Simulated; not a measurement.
# Li3Bi with random displacements of 0.06 Å: unfolded bands, part 2 of 2

Aim: the bands of Li3Bi with random displacements of 0.06 Å unfolded onto the small cell's zone, to see what atomic motion does to them. Spin–orbit coupling is left out of the bands unless a step names it.

DFT, r2SCAN, plane-wave PAW, default files, scalar-relativistic.

So far, gap on the k-mesh (eV): step 2 (unfolding onto the small cell) 0.701.

## 3. The host crystal

System of this step: Li3Bi. The structure is cubic, space group Fm-3m (No. 225). The conventional cell has a = 6.691 Å, b = 6.691 Å, c = 6.691 Å, α = 90.00°, β = 90.00°, γ = 90.00°. Bi has 8 Li at 2.90 Å nearest. Nearest to Li lie 4 Bi at 2.90 Å and 4 Li at 2.90 Å. Li has 8 Li at 2.90 Å nearest. Farther neighbours are not listed.

The perfect host is the reference for the supercell.

The input, input.yaml:

```yaml
crystal:
  lattice:
    - [0.0, 3.3454961995, 3.3454961995]
    - [3.3454961995, 0.0, 3.3454961995]
    - [3.3454961995, 3.3454961995, 0.0]
  atoms:
    - { symbol: Bi, position: [0.0, 0.0, 0.0] }
    - { symbol: Li, position: [0.25, 0.25, 0.25] }
    - { symbol: Li, position: [0.5, 0.5, 0.5] }
    - { symbol: Li, position: [0.75, 0.75, 0.75] }
kpoints:
  mp_grid: { grid: [8, 8, 8] }
  band_path:
    path:
      - [[0.0, 0.0, 0.0], [0.5, 0.0, 0.5], [0.625, 0.25, 0.625]]
      - [[0.375, 0.375, 0.75], [0.0, 0.0, 0.0], [0.5, 0.5, 0.5], [0.5, 0.25, 0.75], [0.5, 0.0, 0.5]]
    npoints: 11
scf:
  occupations: { method: fermi_dirac, width: 0.02 }
  n_extra_bands: 12
hamiltonian:
  xc: r2scan
  pseudopotentials: { kind: paw }
output:
  forces: true
  stress: true
  dos:
    projected: true
    de: 0.05
    e_range: [-30, 12]
    nscf_kmesh: { grid: [10, 10, 10] }
  fatbands: true
```

Launch:

```console
$ dft run input.yaml --threads 2 --pin off --max-ram 6144MiB --backend cpu --events-out ev --progress --plain --runs-dir out
```

Numbers of over 12 decimals in the logs are rounded to 6 here.

The program printed:

```text
[...]
Crystal: 4 atoms, lattice volume = 74.888 Å³
Basis set: ecut = 500 eV, 1917 PW (Γ), exchange–correlation on 144×144×144 points (64 copies of the dense FFT grid, shifted against one another)
Bands: 24, of which v1, the nominal top of the filled ones, is band 12 counted from 1 (11 counted from 0)
Symmetry: 48 space group operations
[...]
k-points: 29 of 512
[...]
SCF iter   1: F=—  HF=-13028.893387 eV  |F-HF|=—  |Δ(HF+E_count)|=         —  Δρ=2.91e-3  dr2=4.36e-3  dr2_τ=3.78e-3  ethr=1.77e-3  ⟨swp⟩=5.9  Hψ=3076  notcnv=0  defer=54
[...]
SCF iter   6: F=-13028.956741 eV  HF=-13028.956741 eV  |F-HF|=7.16e-9  |Δ(HF+E_count)|=   1.47e-7  Δρ=4.47e-6  dr2=3.13e-9  dr2_τ=2.40e-10  ethr=4.17e-10  ⟨swp⟩=10.2  Hψ=3934  notcnv=0
SCF 1 converged in 6 iterations: F = -13028.956741 eV  dr2 = 3.13e-9
[...]
NSCF: frozen V_eff on 68 k-points
[...]
SCF converged after 6 iterations
Free energy (F): -13028.956741 eV
[...]
Internal energy: -13028.956741 eV  (E = F + TS)
E sigma→0 (E₀):  -13028.956741 eV
Fermi energy:    6.365112 eV
[...]
--- Stress (GPa, compression-positive) ---
        0.140176       0.000000       0.000000
       -0.000000       0.140176       0.000000
        0.000000       0.000000       0.140176
  P = ⅓ Tr σ = 0.1402 GPa (1.402 kbar)
--- Band table (eV; the first three rows and the last of 29) ---
  k-point 0: bands = [... 8 lower, -5.1310, 5.9762, 5.9762, 5.9762, 7.5655, 9.3659, 9.3659, 9.3659, ... 8 higher]
  k-point 1: bands = [... 8 lower, -5.0630, 4.8305, 5.8343, 5.8343, 8.0851, 9.6107, 9.6107, 10.1259, ... 8 higher]
  k-point 2: bands = [... 8 lower, -4.8856, 3.3708, 5.5668, 5.5668, 8.1869, 9.3264, 9.3264, 11.2512, ... 8 higher]
  k-point 28: bands = [... 8 lower, -4.3909, 2.9985, 2.9985, 3.4185, 8.8812, 9.6726, 11.3875, 11.3875, ... 8 higher]
```

Elapsed: 10 s, on 2 threads of Arm Neoverse V1, shared host; peak memory 0.56 GiB.

This step gave:

- free energy: -13028.9567 eV
- Fermi energy: 6.365 eV
- symmetry operations: 48
- pressure: 0.1402 GPa
- gap on the k-mesh: 0.7695 eV
- gap on the path: 0.7616 eV
- least direct gap on the path: 1.589 eV
- valence top on path: 0.0079 eV

The electronic bands at the labelled points (eV, zero at the valence-band maximum; v1 is the highest filled band, c1 the lowest empty one):

| point | v4 | v3 | v2 | v1 | c1 | c2 | c3 | c4 |
| --- | --- | --- | --- | --- | --- | --- | --- | --- |
| Γ | -11.11 | 0.00 | 0.00 | 0.00 | 1.59 | 3.39 | 3.39 | 3.39 |
| 0.55 of the way | -10.72 | -2.40 | -1.55 | -1.55 | 1.81 | 3.35 | 5.47 | 5.54 |
| X | -10.37 | -3.52 | -2.23 | -2.23 | 0.77 | 3.33 | 7.50 | 7.50 |
| 0.55 of the way | -10.37 | -3.44 | -2.58 | -2.11 | 1.14 | 3.71 | 6.76 | 6.89 |
| U | -10.39 | -3.23 | -3.05 | -1.83 | 1.61 | 4.66 | 5.71 | 6.07 |
| jump to K | -10.39 | -3.23 | -3.05 | -1.83 | 1.61 | 4.66 | 5.71 | 6.07 |
| 0.55 of the way | -10.81 | -2.55 | -1.51 | -0.21 | 2.51 | 3.55 | 4.14 | 4.16 |
| Γ | -11.11 | 0.00 | 0.00 | 0.00 | 1.59 | 3.39 | 3.39 | 3.39 |
| 0.55 of the way | -10.82 | -2.83 | -0.45 | -0.45 | 2.21 | 3.24 | 3.24 | 5.50 |
| L | -10.57 | -4.00 | -0.68 | -0.68 | 2.15 | 2.60 | 2.60 | 6.07 |
| 0.55 of the way | -10.46 | -3.63 | -2.26 | -1.59 | 2.63 | 3.14 | 5.19 | 6.36 |
| W | -10.37 | -2.98 | -2.98 | -2.56 | 2.90 | 3.70 | 5.41 | 5.41 |
| 0.45 of the way | -10.37 | -3.35 | -2.52 | -2.43 | 1.61 | 4.02 | 5.46 | 7.25 |
| X | -10.37 | -3.52 | -2.23 | -2.23 | 0.77 | 3.33 | 7.50 | 7.50 |

Of the projections kept (Bi s, Bi p, Li s, not projected), the largest for each band there; the rest of the weight can lie on other orbitals:

| point | v4 | v3 | v2 | v1 | c1 | c2 | c3 | c4 |
| --- | --- | --- | --- | --- | --- | --- | --- | --- |
| Γ | Bi s 0.57 | Bi p 0.97 | Bi p 0.97 | Bi p 0.97 | Li s 0.57 | not projected 1.00 | not projected 1.00 | not projected 1.00 |
| X | Bi s 0.94 | Bi p 0.65 | Bi p 0.93 | Bi p 0.93 | Li s 0.91 | Li s 0.97 | not projected 0.94 | not projected 0.94 |
| U | Bi s 0.96 | Bi p 0.70 | Bi p 0.71 | Bi p 0.92 | Li s 0.80 | not projected 0.57 | not projected 0.93 | not projected 0.44 |
| K | Bi s 0.96 | Bi p 0.70 | Bi p 0.71 | Bi p 0.92 | Li s 0.80 | not projected 0.57 | not projected 0.93 | not projected 0.44 |
| Γ | Bi s 0.57 | Bi p 0.97 | Bi p 0.97 | Bi p 0.97 | Li s 0.57 | not projected 1.00 | not projected 1.00 | not projected 1.00 |
| L | Bi s 0.82 | Bi p 0.57 | Bi p 0.96 | Bi p 0.96 | Li s 0.77 | not projected 1.00 | not projected 1.00 | Li s 0.86 |

The electronic bands as a text plot (rows in eV, shown from -8.0 to 5.3 only):

```
    5.0 |++   +           +++ +  +  +++++++++         +    +
    4.5 |  ++++          +  +++++ +++     +                 +
    3.9 |  +++          +    ++  ++++    ++          +    ++ ++
    3.4 |+++++++++++++++       +++  ++++++ +++      + ++++     ++
    2.8 |   ++                                ++++++++++++++
    2.3 |  +  +             +++++++++    +++++++++++++      +
    1.7 |++    +++       +++         ++++                    +
    1.1 |         ++  +++                                     ++
    0.6 |           ++                                          +
    0.0 |**                      **********
   -0.5 |  **                 ***  ****  * ********
   -1.1 |   ***             **    * *     *        ***
   -1.6 |    * ***        **   *** *       *         ***
   -2.2 |     **  ********    *   *         *         * **   ****
   -2.7 |       **     ***  ** ***           *         *******
   -3.3 |         *************                        *** ******
   -3.8 |                                     *********
   -4.4 |
   -4.9 |
   -5.5 |
   -6.1 |
   -6.6 |
   -7.2 |
   -7.7 |
         Γ           X  U|K            Γ         L        W     X
```

Simulated valence spectra by photon energy, shown to 13 eV, since a deeper line would dwarf them at some energies; the 100 % can be that line's tail at the edge; this run's widths, added to any smearing of the DOS itself: Gaussian 0.1 eV, Lorentzian 0.05 eV plus 0.05 an eV of depth. The intensity by binding energy, zero at the valence-band maximum; values in % of the maximum within 13 eV:

| binding energy (eV) | 21.2 eV | 60 eV | 1486.7 eV | 5414.7 eV |
| --- | --- | --- | --- | --- |
| -1.0 | 0.842 | 6.98 | 2.15 | 1.41 |
| -0.5 | 1.40 | 7.69 | 2.62 | 1.84 |
| 0.0 | 7.11 | 12.3 | 6.86 | 5.97 |
| 0.5 | 45.4 | 41.4 | 34.9 | 33.4 |
| 1.0 | 79.7 | 68.1 | 59.7 | 57.7 |
| 1.5 | 89.5 | 77.5 | 66.5 | 64.2 |
| 2.0 | 98.7 | 87.0 | 72.6 | 70.2 |
| 2.5 | 71.4 | 68.3 | 52.6 | 50.4 |
| 3.0 | 50.9 | 53.7 | 37.9 | 36.0 |
| 3.5 | 76.0 | 79.1 | 52.7 | 50.1 |
| 4.0 | 13.9 | 23.1 | 11.6 | 10.1 |
| 4.5 | 3.10 | 13.5 | 4.83 | 3.54 |
| 5.0 | 1.59 | 12.8 | 4.02 | 2.68 |
| 5.5 | 1.04 | 13.0 | 3.86 | 2.46 |
| 6.0 | 0.781 | 13.5 | 3.93 | 2.45 |
| 6.5 | 0.652 | 14.2 | 4.13 | 2.56 |
| 7.0 | 0.600 | 15.1 | 4.44 | 2.78 |
| 7.5 | 0.611 | 16.1 | 4.89 | 3.12 |
| 8.0 | 0.696 | 17.2 | 5.54 | 3.66 |
| 8.5 | 0.907 | 18.7 | 6.58 | 4.58 |
| 9.0 | 1.40 | 20.5 | 8.53 | 6.42 |
| 9.5 | 2.77 | 23.2 | 13.3 | 11.2 |
| 10.0 | 8.67 | 30.2 | 32.8 | 31.0 |
| 10.5 | 29.5 | 51.6 | 98.3 | 98.2 |
| 11.0 | 13.5 | 40.2 | 44.7 | 42.7 |
| 11.5 | - | 32.7 | 17.6 | 14.5 |
| 12.0 | - | 33.3 | 12.1 | 8.57 |
| 12.5 | - | 35.9 | 10.9 | 6.87 |

The spectra weight each projected shell by its atomic cross section (Dirac–Hartree–Slater) and angular factor, for unpolarised light with the analyser at 60° from the beam. Broadening, on top of any smearing of the DOS itself: a Gaussian of 0.1 eV and a Lorentzian of 0.05 eV plus 0.05 times the binding energy (full widths), Fermi edge at 300 K. Curves are cut 10 eV under the photon energy, above any shell that the free atom's threshold puts out of reach, or at the lower edge of the window: 11.2 eV at 21.2 eV, 24 eV at 60 eV, 24 eV at 1486.7 eV and 24 eV at 5414.7 eV. Dipole terms alone, which is rough above 3 keV; no background, satellites or final-state effects.

How the area divides among the shells (%):

| shell | 21.2 eV | 60 eV | 1486.7 eV | 5414.7 eV |
| --- | --- | --- | --- | --- |
| Bi 6s | 9.0 | 0.1 | 2.3 | 4.4 |
| Bi 6p | 83.4 | 1.1 | 4.1 | 7.5 |
| Bi 5d | 0.0 | 98.6 | 93.5 | 88.1 |
| Li 2s | 7.4 | 0.2 | 0.0 | 0.0 |

Cross sections used, in Mb an electron:

| shell | 21.2 eV | 60 eV | 1486.7 eV | 5414.7 eV |
| --- | --- | --- | --- | --- |
| Bi 6s | 0.44 | 0.022 | 5.5e-4 | 6.3e-5 |
| Bi 6p | 1.4 | 0.071 | 3.6e-4 | 3.9e-5 |
| Bi 5d | - | 3.4 | 0.0041 | 2.3e-4 |
| Li 2s | 0.47 | 0.060 | 1.1e-5 | 1.7e-7 |

At this level the gap is 0.76 eV on the path.

## 4. Summary of results

```
least gap of the main run, on its meshes and path                                                       : 0.70 eV
valence top among the solved points                                                                     : 0.00 eV, weight 0.99 at (0.00, 0.00, 0.00) of the small cell's zone
conduction bottom among the solved points                                                               : 0.70 eV, weight 0.55 at (0.50, 0.00, 0.50) of the small cell's zone
weight of the stored levels near the edges (6 eV each way at most) held by levels of under half a state : 18 %, in 6.2 levels a point
strongest listed peak within 13 eV of the zero, at 1486.7 eV                                            : 10.5 eV binding, mostly Bi 6s
strongest listed peak within 13 eV of the zero, at 21.2 eV                                              : 1.8 eV binding, mostly Bi 6p
```

In Li3Bi with random displacements of 0.06 Å, 68 % of the unfolded weight of the stored levels near the edges (6 eV each way at most) lies in levels of weight 0.8 or more, which follow one band of the small cell, and 18 % in levels under 0.5; close or degenerate levels can share a band's weight without a visible splitting, and the cell has a gap of 0.70 eV. At 21.2 eV the valence spectrum has its highest listed peaks within 10.8 eV at 0.9 eV (Bi 6p), 1.8 eV (Bi 6p), 3.3 eV (Bi 6p) and 10.5 eV (Bi 6s). At 1486.7 eV the valence spectrum has its highest listed peaks within 13 eV at 0.9 eV (Bi 6p), 1.8 eV (Bi 6p), 3.3 eV (Bi 6p) and 10.5 eV (Bi 6s), and the deeper Bi 5d line at 22.4 eV is higher still (without the spin–orbit splitting that a measurement shows). The shell named is the one with most of the intensity, cross sections included, not always the one with most states there. The structure comes from a computed Materials Project entry, not from a measurement. Semilocal functionals put filled localised shells such as Bi 5d too near the top of the filled states. The spectra rest on a 4×4×4 mesh, so closely spaced maxima can be ripples of the mesh. Spin–orbit coupling is left out, which matters for the heavy atoms here. Semilocal Kohn–Sham gaps are too small. Point labels of the unfolded spectra are those of the small cell's ideal zone; band tables of other cells use their own zones, and a strained cell shifts the points a little. One cell of 16 atoms and one direction of each star were sampled; over many such cells the split levels would merge into broadened bands.

[Logs are printed without paths, hosts, clocks, repeated set-up lines and the standing remarks that a program may print on its own settings, such as how far it seeks lower states.]

[Hosts, paths, dates, database ids (printed as entryN), source tags and the programs' standing remarks are cut or masked in the printed files.]

[Maps of the electrostatic potential energy from the program leave out the sawtooth potential of an applied field or a dipole correction, so their vacuum need not be flat; work functions include it.]
